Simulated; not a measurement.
**What AlCu (Pm-3m) distorts into**

Wanted: the energy along a soft mode of AlCu (Pm-3m) and the structure at the end.

Program: an electronic-structure code. Level of theory: DFT PBEsol, scalar-relativistic, plane waves, PAW. Results are calculated unless marked as measured.

**1. Starting point**

The structure is cubic, space group Pm-3m (No. 221). The conventional cell has a = 2.955 Å, b = 2.955 Å, c = 2.955 Å, α = 90.00°, β = 90.00°, γ = 90.00°. Al has 8 Cu at 2.56 Å nearest. Nearest to Cu lie 8 Al at 2.56 Å. Farther neighbours are not listed.

**2. The dispersion**

The cell comes from relaxations at this level that are not shown. Stability and thermal properties need the whole zone. Linear response on a 4×4×4 q mesh gives force constants as far as a supercell of that size would.

input.yaml reads:

```yaml
crystal:
  lattice:
    - [2.9551046821, 0.0, 0.0]
    - [0.0, 2.9551046821, 0.0]
    - [0.0, 0.0, 2.9551046821]
  atoms:
    - { symbol: Al, position: [0.0, 0.0, 0.0] }
    - { symbol: Cu, position: [0.5, 0.5, 0.5] }
kpoints:
  mp_grid: { grid: [12, 12, 12] }
hamiltonian:
  xc: pbesol
scf:
  occupations: { method: methfessel_paxton, width: 0.15 }
output:
  eigenvalues: true
phonons:
  method: dfpt
  qmesh: [4, 4, 4]
  temperatures: { t_max: 1000, t_step: 50 }
  qpath:
    path:
      - [[0.0, 0.0, 0.0], [0.0, 0.5, 0.0], [0.5, 0.5, 0.0], [0.0, 0.0, 0.0], [0.5, 0.5, 0.5], [0.0, 0.5, 0.0]]
      - [[0.5, 0.5, 0.5], [0.5, 0.5, 0.0]]
    npoints: 10
```

On the command line:

```bash
$ dft run input.yaml --threads 4 --pin off --max-ram 7168MiB --backend cpu --events-out ev --progress --plain --runs-dir out
```

Numbers of over 12 decimals in the logs are rounded to 6 here.

What it wrote:

```text
Engine: dft, x86_64-unknown-linux-gnu
Pseudopotentials: kind: paw
Pseudopotential: Al, paw, valence charge 3, recommended cutoff 420 eV (normal), Al.paw
Pseudopotential: Cu, paw, valence charge 19, recommended cutoff 420 eV (normal), Cu.paw
Functional definition: PBEsol
  exchange = pbesol_x
  correlation = pbesol_c
Crystal: 2 atoms, lattice volume = 25.806 Å³
Basis set: ecut = 420 eV, 485 PW (Γ), exchange–correlation on 40×40×40 points (8 copies of the dense FFT grid, shifted against one another)
Bands: 15, of which v1, the nominal top of the filled ones, is band 11 counted from 1 (10 counted from 0)
Symmetry: 48 space group operations
k-points: 84 of 1728
Non-local potential: Al, projectors of the file, l = 0: 2, l = 1: 2, l = 2: 1
Non-local potential: Cu, projectors of the file, l = 0: 3, l = 1: 2, l = 2: 3, l = 3: 1
PAW form: soft (Blöchl's): semilocal exchange-correlation on the pseudo side does not see the compensation charge
PAW frozen core: Al, regenerated for the run's functional, and the local potential with it (the file was generated under x = pbe(κ = 0.804, μ = 0.219515), c = pbe(β = 0.066725))
PAW frozen core: Cu, regenerated for the run's functional, and the local potential with it (the file was generated under x = pbe(κ = 0.804, μ = 0.219515), c = pbe(β = 0.066725))
PAW one-centre angular grid: Al, 110 points (default); XC on 64 Gauss nodes
PAW one-centre angular grid: Cu, 590 points (default); XC on 64 Gauss nodes
Initial density: superposition of atomic densities (neutral atoms: chi_scale 0, normalization atom), corrected by the library's trained network
Initial wavefunctions: pseudopotential atomic-orbital guess
Functional: x = pbesol(κ = 0.804, μ = 0.123457), c = pbesol(β = 0.046)
SCF iter   1: F=—  HF=-7113.651350 eV  |F-HF|=—  |Δ(HF+E_count)|=         —  Δρ=1.77e-2  dr2=4.15e-2  ethr=1.77e-3  ⟨swp⟩=4.2  Hψ=5638  notcnv=0
preconditioner: auto → none  [metal: Δε(μ)=0.032 eV  Ē_g=9.944 eV  σ=0.150 eV  W_gap=0.18  n_scr=6 (ndim 8)  ℏωp=27.4 eV  f_vac=0.000  D(μ)=0.53/eV (n_scr^D=0)  sad-step TF]
SCF iter   2: F=—  HF=-7113.643521 eV  |F-HF|=—  |Δ(HF+E_count)|=   7.83e-3  S|Δr|=    0.00e0  Δρ=3.07e-3  dr2=1.27e-3  ethr=1.89e-4  ⟨swp⟩=2.6  Hψ=2526  notcnv=0  defer=1
SCF iter   3: F=—  HF=-7113.643037 eV  |F-HF|=—  |Δ(HF+E_count)|=   4.85e-4  S|Δr|=    0.00e0  Δρ=1.45e-3  dr2=2.73e-4  ethr=5.78e-6  ⟨swp⟩=1.2  Hψ=1270  notcnv=0  defer=1
SCF iter   4: F=—  HF=-7113.642938 eV  |F-HF|=—  |Δ(HF+E_count)|=   9.85e-5  S|Δr|=    0.00e0  Δρ=7.00e-5  dr2=5.72e-7  ethr=1.24e-6  ⟨swp⟩=2.0  Hψ=1819  notcnv=0  defer=2
SCF iter   5: F=—  HF=-7113.642933 eV  |F-HF|=—  |Δ(HF+E_count)|=   5.18e-6  S|Δr|=    0.00e0  Δρ=1.04e-5  dr2=9.71e-9  ethr=2.60e-9  ⟨swp⟩=2.0  Hψ=1798  notcnv=0  defer=2
SCF iter   6: F=—  HF=-7113.642933 eV  |F-HF|=—  |Δ(HF+E_count)|=   1.09e-8  S|Δr|=    0.00e0  Δρ=1.18e-6  dr2=1.44e-10  ethr=4.42e-11  ⟨swp⟩=2.0  Hψ=2185  notcnv=0  defer=2
SCF iter   7: F=-7113.642933 eV  HF=-7113.642933 eV  |F-HF|=0.00e0  |Δ(HF+E_count)|=  1.39e-10  S|Δr|=    0.00e0  Δρ=1.12e-7  dr2=8.16e-13  ethr=1.00e-12  ⟨swp⟩=5.3  Hψ=5189  notcnv=0
SCF 1 converged in 7 iterations: F = -7113.642933 eV  dr2 = 8.16e-13
  greatest PAW one-centre occupation: 1.000 electrons in one spin orbital (limit 2), on the Cu atom at site 1 (counted from 0), in its partial waves of l = 0
Initial density: read from a saved state, or passed on in memory by an earlier SCF of this step, an earlier step, the calling program or the single point that the run made first
iter 1 solved again at ethr=1.10e-9 eV; its pass at ethr=3.10e-3 eV (dr2=2.43e-7 eV) is discarded
SCF iter   1: F=—  HF=-7113.642933 eV  |F-HF|=—  |Δ(HF+E_count)|=         —  Δρ=1.19e-7  dr2=9.76e-13  ethr=1.10e-9  ⟨swp⟩=4.0  Hψ=9950  notcnv=0
preconditioner: auto → none  [metal: Δε(μ)=0.061 eV  Ē_g=10.023 eV  σ=0.150 eV  W_gap=0.33  n_scr=6 (ndim 8)  ℏωp=27.4 eV  f_vac=0.000  D(μ)=0.58/eV (n_scr^D=0)]
SCF iter   2: F=-7113.642933 eV  HF=-7113.642933 eV  |F-HF|=0.00e0  |Δ(HF+E_count)|=   1.17e-7  S|Δr|=    0.00e0  Δρ=6.45e-8  dr2=2.81e-13  ethr=1.00e-12  ⟨swp⟩=5.2  Hψ=4714  notcnv=0
SCF 2 converged in 2 iterations: F = -7113.642933 eV  dr2 = 2.81e-13
phonons: the bands overlap, so this run is a metal and interpolates without the dipole-dipole term. If the crystal is really an insulator or semiconductor, its LO-TO splitting is missing
NSCF: frozen V_eff on 84 k-points
NSCF: frozen V_eff on 196 k-points
DFPT response loops at q = (0, 0, 0) (fractional): preconditioner auto → Kerker (q_TF=auto, 2.657 Å⁻¹) (partly filled bands, converged f_vac=0.000); β = 1.00, the filter's whole step (`scf.mixing.beta` (0.50) is not read by the response loops under this deck's `scf.mixing.preconditioner`; to damp them name `kerker` or `kerker_dos`, under which they read `scf.mixing.beta`, and type it under 1.00, their step now; both keys bind the ground state too); Broyden in place of MSR1
NSCF: frozen V_eff on 1176 k-points
DFPT response loops at q = (0, 0, 0.25) (fractional): mixed as the last ones told, above
NSCF: frozen V_eff on 686 k-points
DFPT response loops at q = (0, 0, -0.5) (fractional): mixed as the last ones told, above
NSCF: frozen V_eff on 2016 k-points
DFPT response loops at q = (0, 0.25, 0.25) (fractional): mixed as the last ones told, above
NSCF: frozen V_eff on 1176 k-points
DFPT response loops at q = (0, 0.25, -0.5) (fractional): mixed as the last ones told, above
NSCF: frozen V_eff on 686 k-points
DFPT response loops at q = (0, -0.5, -0.5) (fractional): mixed as the last ones told, above
NSCF: frozen V_eff on 1872 k-points
DFPT response loops at q = (0.25, 0.25, 0.25) (fractional): mixed as the last ones told, above
NSCF: frozen V_eff on 2016 k-points
DFPT response loops at q = (0.25, 0.25, -0.5) (fractional): mixed as the last ones told, above
NSCF: frozen V_eff on 1176 k-points
DFPT response loops at q = (0.25, -0.5, -0.5) (fractional): mixed as the last ones told, above
NSCF: frozen V_eff on 392 k-points
DFPT response loops at q = (-0.5, -0.5, -0.5) (fractional): mixed as the last ones told, above
SCF converged after 7 iterations
Stability not checked: this state was not tested for a lower state beside it, because cold or Methfessel-Paxton smearing, or corrected tetrahedra, fill the levels in a way that the test cannot read (fill_not_monotonic; see scf.lower_state_search)
Free energy (F): -7113.642933 eV
Harris-Foulkes:  -7113.642933 eV  (|F-HF|=0.00e0)
Internal energy: -7113.642521 eV  (E = F + TS)
E sigma→0 (E₀):  -7113.642830 eV
Entropy (-TS):   -0.000412 eV (-0.206 meV/atom)
Fermi energy:    13.653948 eV
--- Per-component energies (eV) ---
  E_band       = -421.127612
  E_kinetic    = 325.225737
  E_local      = -5147.323707  (includes V_loc(G=0)·N_el)
  E_nonlocal   = 398.365486
  E_hartree    = 2298.857387
  E_xc         = -129.970642
  E_vxc        = -146.608735  (∫ρ·V_xc dr)
  E_paw        = -2078.549947  (= ΣΔE_a)
  E_vpaw       = -448.501483  (= ΣTr[D̂ρ^β])
  E_aug_tail   = 0.000301  (compensation charges beyond the density's cutoff)
  E_ewald      = -2780.472477
  E_core_change = 0.225341  (= ΣΔE_core)
  E_smearing   = -0.000412  (= −TS)
  E_closure    = 0.000000  (closes the sum)
  Σ components = -7113.642933   (vs F -7113.642933, Δ=0.00e0)
--- Band table (eV; the first three rows and the last of 84) ---
  k-point 0: bands = [... 7 lower, 9.6773, 9.6773, 9.6773, 17.5806, 17.5806, 17.5806, 20.0417, 20.0417]
  k-point 1: bands = [... 7 lower, 9.6423, 9.6423, 9.6811, 16.2774, 17.7269, 17.7269, 20.0803, 21.1283]
  k-point 2: bands = [... 7 lower, 9.5498, 9.5498, 9.6916, 14.3158, 18.1542, 18.1542, 20.1941, 22.3161]
  k-point 83: bands = [... 7 lower, 10.1074, 10.1074, 14.2896, 14.2896, 14.2896, 15.7799, 15.9785, 15.9785]
--- Phonons (Γ-DFPT): 2 representative perturbations + reference (Σ response iterations 7) ---
  ASR residual: 9.366e-5 → 0.000e0 eV/Å²; symmetrization residual: 2.670e-6 eV/Å²
  ASR residual per site (eV/Å²): 4.23e-5 9.37e-5
  Γ frequencies (cm⁻¹): 0.00 0.00 0.00 254.01 254.01 254.01
--- Phonons (arbitrary-q DFPT): 10 irreducible q on the 4×4×4 mesh ---
  q = [0.0000, 0.0000, 0.0000] (star 1, of the zone-centre solve; hermiticity 1.19e-6, symmetrization 1.09e-12): -0.00 -0.00 0.00 254.01 254.01 254.01
  q = [0.0000, 0.0000, 0.2500] (star 6, 4 solved perturbations in 1848 linear systems a pass and spin channel, the states on 588 of 1728 k-point pairs; hermiticity 5.85e-7, symmetrization 7.87e-14): 90.63 90.63 115.08 244.09 244.09 291.46
  q = [0.0000, 0.0000, -0.5000] (star 3, 4 solved perturbations in 1078 linear systems a pass and spin channel, the states on 343 of 1728 k-point pairs; hermiticity 7.25e-10, symmetrization 2.31e-10): 129.47 129.47 155.68 230.68 230.68 329.81
  q = [0.0000, 0.2500, 0.2500] (star 12, 4 solved perturbations in 3108 linear systems a pass and spin channel, the states on 1008 of 1728 k-point pairs; hermiticity 7.99e-8, symmetrization 4.07e-13): 29.12 124.65 151.54 241.40 282.67 292.18
  q = [0.0000, 0.2500, -0.5000] (star 12, 6 solved perturbations on 588 of 1728 k-point pairs; hermiticity 8.21e-7, symmetrization 2.29e-9): 98.92 114.41 146.65 235.42 289.17 319.91
  q = [0.0000, -0.5000, -0.5000] (star 3, 4 solved perturbations in 1078 linear systems a pass and spin channel, the states on 343 of 1728 k-point pairs; hermiticity 9.88e-7, symmetrization 1.29e-10): -49.22 -49.22 149.08 236.75 324.88 324.88
  q = [0.2500, 0.2500, 0.2500] (star 8, 2 solved perturbations on 936 of 1728 k-point pairs; hermiticity 1.54e-7, symmetrization 6.20e-13): 81.60 81.60 142.34 277.37 277.37 289.00
  q = [0.2500, 0.2500, -0.5000] (star 12, 4 solved perturbations in 3108 linear systems a pass and spin channel, the states on 1008 of 1728 k-point pairs; hermiticity 6.80e-7, symmetrization 1.74e-8): 88.33 110.14 125.87 257.35 291.00 315.41
  q = [0.2500, -0.5000, -0.5000] (star 6, 4 solved perturbations in 1848 linear systems a pass and spin channel, the states on 588 of 1728 k-point pairs; hermiticity 7.90e-7, symmetrization 4.22e-9): 65.01 65.01 140.66 266.67 305.54 305.54
  q = [-0.5000, -0.5000, -0.5000] (star 1, 2 solved perturbations on 196 of 1728 k-point pairs; hermiticity 2.49e-10, symmetrization 1.24e-10): 121.50 121.50 121.50 284.42 284.42 284.42
  sum rule: each row above includes the acoustic sum rule's correction from the zone centre's row sums; it moved no ω² by more than (0.65 cm⁻¹)²
  mesh force constants: q→R imaginary residual 3.46e-18; ASR residual 9.366e-5 → 0.000e0 eV/Å²; symmetrization residual 3.553e-15 eV/Å²
  interpolated dispersion: 62 rows × 6 modes
  density of states and harmonic sums: on the 24×24×24 q-mesh, interpolated from the force constants of a 4×4×4 supercell (no non-analytic term)
  largest difference from the sums on the solved wave vectors: F 2.48e-2 eV, S 3.24e-5 and C_V 8.33e-6 eV/K
  zero-point energy: 0.071184 eV/cell   skipped modes (ω ≤ 0): 41, of them read as no rigid motion or as one in doubt: 38 (5.165e-2 modes/cell left out, lowest -49.22 cm⁻¹)   left out of the sums: 8.64e-3 of the cell's modes: C_V's classical limit lies that fraction below 3 k_B per atom; for a crystal, a wire or a layer, F and S can be off by more, and a phonons.interpolated_qmesh denser along its periods is the remedy for the sampling
```

It took 4.5 min on 4 threads of Intel Xeon 6975P-C (Granite Rapids), shared host; peak memory 1.3 GiB.

Numbers from this step:

```yaml
volume_per_atom: 12.90 Å³
gap_on_the_k_mesh: 0 eV
sum_rule_residual_before_enforcement: 9.37e-5 eV/Å²
lowest_frequency_on_the_path: -49.22 cm⁻¹
point_group: m-3m
highest_frequency_on_the_path_or_at_a_solved_wavevector: 329.8 cm⁻¹
highest_optical_mode_at_the_zone_centre_no_lo_to_term: 254.0 cm⁻¹
lowest_optical_zone_centre_mode: 254.0 cm⁻¹
lowest_mode_on_the_q_mesh_acoustic_modes_at_gamma_apart: -49.22 cm⁻¹
```

Frequencies (cm⁻¹) solved at each irreducible wavevector; negative means imaginary. Frequencies by wavevector, by row:

```
q in reciprocal lattice units  star  mode 1  mode 2  mode 3  mode 4  mode 5  mode 6
                        0 0 0     1       0       0       0     254     254     254
                     0 0 0.25     6    90.6    90.6   115.1   244.1   244.1   291.5
                     0 0 -0.5     3   129.5   129.5   155.7   230.7   230.7   329.8
                  0 0.25 0.25    12    29.1   124.7   151.5   241.4   282.7   292.2
                  0 0.25 -0.5    12    98.9   114.4   146.7   235.4   289.2   319.9
                  0 -0.5 -0.5     3   -49.2   -49.2   149.1   236.8   324.9   324.9
               0.25 0.25 0.25     8    81.6    81.6   142.3   277.4   277.4     289
               0.25 0.25 -0.5    12    88.3   110.1   125.9   257.4     291   315.4
               0.25 -0.5 -0.5     6      65      65   140.7   266.7   305.5   305.5
               -0.5 -0.5 -0.5     1   121.5   121.5   121.5   284.4   284.4   284.4
```

Interpolated from a 4×4×4 q mesh. Phonon branches along the path, in cm⁻¹:

```
    point  branch 1  branch 2  branch 3  branch 4  branch 5  branch 6
        Γ         0         0         0       254       254       254
  halfway        91        91       115       244       244       292
        X       130       130       156       231       231       330
  halfway        99       114       147       235       289       320
        M       -49       -49       149       237       325       325
  halfway        29       125       152       241       283       292
        Γ         0         0         0       254       254       254
  halfway        82        82       142       277       277       289
        R       122       122       122       284       284       284
  halfway        88       110       126       257       291       315
        X       130       130       156       231       231       330
jump to R       122       122       122       284       284       284
  halfway        65        65       141       267       306       306
        M       -49       -49       149       237       325       325
```

The phonon branches as a text plot (rows in cm⁻¹):

```
    322 |      ***********                          ******    ***
    306 |    **     **    ***            ***      **        **
    290 |   *              ***          *  **********     **
    275 |  *       *          **       ****      **  **    ***
    259 |**       *            ********            **  *
    243 |  ****     ************                     ****     ***
    227 |      *****                                    **
    211 |
    196 |
    180 |
    164 |
    148 |     **** ************      ****               **   ****
    132 |    * *****       ***                      ****** **
    117 |   * *    *      *    *    *    ** ***********   *
    101 |    *      *         *            **    *** *     *
     85 |   *       *    *     **       ***       ***       *
     69 |  *         *                 *                     *
     53 | **         *          ** * **
     38 | *           *    **       *
     22 |*                *  **  * *
      6 |               *      *  *
    -10 |             *         **                            *
    -26 |                *
    -41 |              **                                      **
         Γ      X      M          Γ            R        X|R     M
```

Symmetry leaves 10 wavevectors to solve. The lowest mode among them, the acoustic zeros apart, lies at q = (0, -0.5, -0.5) and is imaginary, 49.2i cm⁻¹, so the energy falls along it.

**3. The mode frozen in, largest atomic shift 0 Å**

The mode followed lies at q = (0, -0.5, -0.5) with frequency 49.2i cm⁻¹ and is 2-fold degenerate, the softest among the wavevectors solved. At small amplitude the distorted cell has space group no. 10 by a symmetry search on the positions. The undistorted cell that holds it gives the zero of energy on the same k mesh.

System of this step: AlCu. Symmetry: Pm-3m, No. 221, cubic system. Conventional cell: a = 2.955 Å, b = 2.955 Å, c = 2.955 Å, α = 90.00°, β = 90.00°, γ = 90.00°. Nearest to Al lie 8 Cu at 2.56 Å. Nearest to Cu lie 8 Al at 2.56 Å. Farther neighbours are not listed.

input.yaml reads:

```yaml
crystal:
  lattice:
    - [-2.9551046821, 0.0, 0.0]
    - [0.0, -2.9551046821, -2.9551046821]
    - [0.0, -2.9551046821, 2.9551046821]
  atoms:
    - { symbol: Al, position: [0.0, 0.5, 0.5] }
    - { symbol: Al, position: [0.0, 1.0, 0.0] }
    - { symbol: Cu, position: [0.5, 0.0, 0.5] }
    - { symbol: Cu, position: [0.5, 0.5, 0.0] }
kpoints:
  mp_grid: { grid: [14, 10, 10] }
hamiltonian:
  xc: pbesol
scf:
  occupations: { method: methfessel_paxton, width: 0.15 }
output:
  forces: true
  stress: true
  eigenvalues: true
```

What it wrote:

```text
[...]
Crystal: 4 atoms, lattice volume = 51.612 Å³
Basis set: ecut = 420 eV, 985 PW (Γ), exchange–correlation on 40×60×60 points (8 copies of the dense FFT grid, shifted against one another)
Bands: 27, of which v1, the nominal top of the filled ones, is band 22 counted from 1 (21 counted from 0)
Symmetry: 32 space group operations
[...]
k-points: 168 of 1400
[...]
k-point 0: bands = [... 18 lower, 9.7710, 9.7710, 10.0866, 12.7980, 13.6872, 17.5808, 17.5808, 17.5809, ... 1 higher]
  k-point 1: bands = [... 18 lower, 9.6649, 9.6706, 10.3694, 13.0909, 14.0696, 16.9382, 17.1659, 17.6866, ... 1 higher]
  k-point 2: bands = [... 18 lower, 9.6256, 9.6459, 10.8433, 13.3362, 15.3599, 15.8384, 16.3376, 17.9991, ... 1 higher]
  k-point 167: bands = [... 18 lower, 9.7720, 9.7720, 10.0885, 10.0885, 12.7977, 12.7977, 13.6871, 13.6871, ... 1 higher]
[key lines of the parts left out:]
SCF converged after 7 iterations
Free energy (F): -14227.263166 eV
Fermi energy:    13.680837 eV
P = ⅓ Tr σ = 0.1487 GPa (1.487 kbar)
```

The job ended after 4.2 s (4 threads; peak memory 0.5 GiB; 13 s of CPU time).

This step gave:

* pressure: 0.1487 GPa
* energy from the undistorted cell: 0 meV/atom

The run ends at a pressure of 0.15 GPa.

**4. The mode frozen in, largest atomic shift 0.14 Å**

The atoms are moved along the unstable eigenvector, the largest shift by 0.14 Å, with the cell fixed.

input.yaml, the sections that differ from step 3:

```yaml
crystal:
  lattice:
    - [-2.9551046821, 0.0, 0.0]
    - [0.0, -2.9551046821, -2.9551046821]
    - [0.0, -2.9551046821, 2.9551046821]
  atoms:
    - { symbol: Al, position: [0.0, 0.5045324799, 0.52410354] }
    - { symbol: Al, position: [0.0, 0.9954675201, -0.02410354] }
    - { symbol: Cu, position: [0.5, 0.0061908398, 0.4670773706] }
    - { symbol: Cu, position: [0.5, 0.4938091602, 0.0329226294] }
# kpoints, hamiltonian, scf, output: as in step 3
```

What it wrote:

```text
[...]
Crystal: 4 atoms, lattice volume = 51.612 Å³
Basis set: ecut = 420 eV, 985 PW (Γ), exchange–correlation on 40×60×60 points (8 copies of the dense FFT grid, shifted against one another)
Bands: 27, of which v1, the nominal top of the filled ones, is band 22 counted from 1 (21 counted from 0)
Symmetry: 4 space group operations
[...]
k-points: 416 of 1400
[...]
k-point 0: bands = [... 18 lower, 9.7637, 10.0393, 10.1442, 12.6842, 13.6154, 17.5810, 17.7043, 17.8124, ... 1 higher]
  k-point 1: bands = [... 18 lower, 9.7050, 9.9519, 10.3425, 13.0342, 13.9525, 17.0290, 17.3642, 17.6867, ... 1 higher]
  k-point 2: bands = [... 18 lower, 9.6836, 9.7478, 10.8221, 13.3018, 15.1294, 15.9006, 16.6124, 17.9992, ... 1 higher]
  k-point 415: bands = [... 18 lower, 9.8751, 9.9891, 10.1511, 10.1848, 12.7669, 12.7673, 13.6054, 13.6475, ... 1 higher]
[key lines of the parts left out:]
SCF converged after 7 iterations
Free energy (F): -14227.274440 eV
Fermi energy:    13.614402 eV
P = ⅓ Tr σ = 0.4278 GPa (4.278 kbar)
```

Wall time 8.8 s (4 threads); peak memory 0.71 GiB.

This step gave:

* pressure: 0.4278 GPa
* energy from the undistorted cell: -2.841 meV/atom

The energy, extrapolated to zero smearing, is -2.84 meV/atom against the undistorted cell.

The run ends at a pressure of 0.43 GPa, with forces up to 0.037 eV/Å.

(Part 1 of 3 ends here.)

[Logs are printed without paths, hosts, clocks, repeated set-up lines and the standing remarks that a program may print on its own settings, such as how far it seeks lower states.]

[Hosts, paths, dates, database ids (printed as entryN), source tags and the programs' standing remarks are cut or masked in the printed files.]
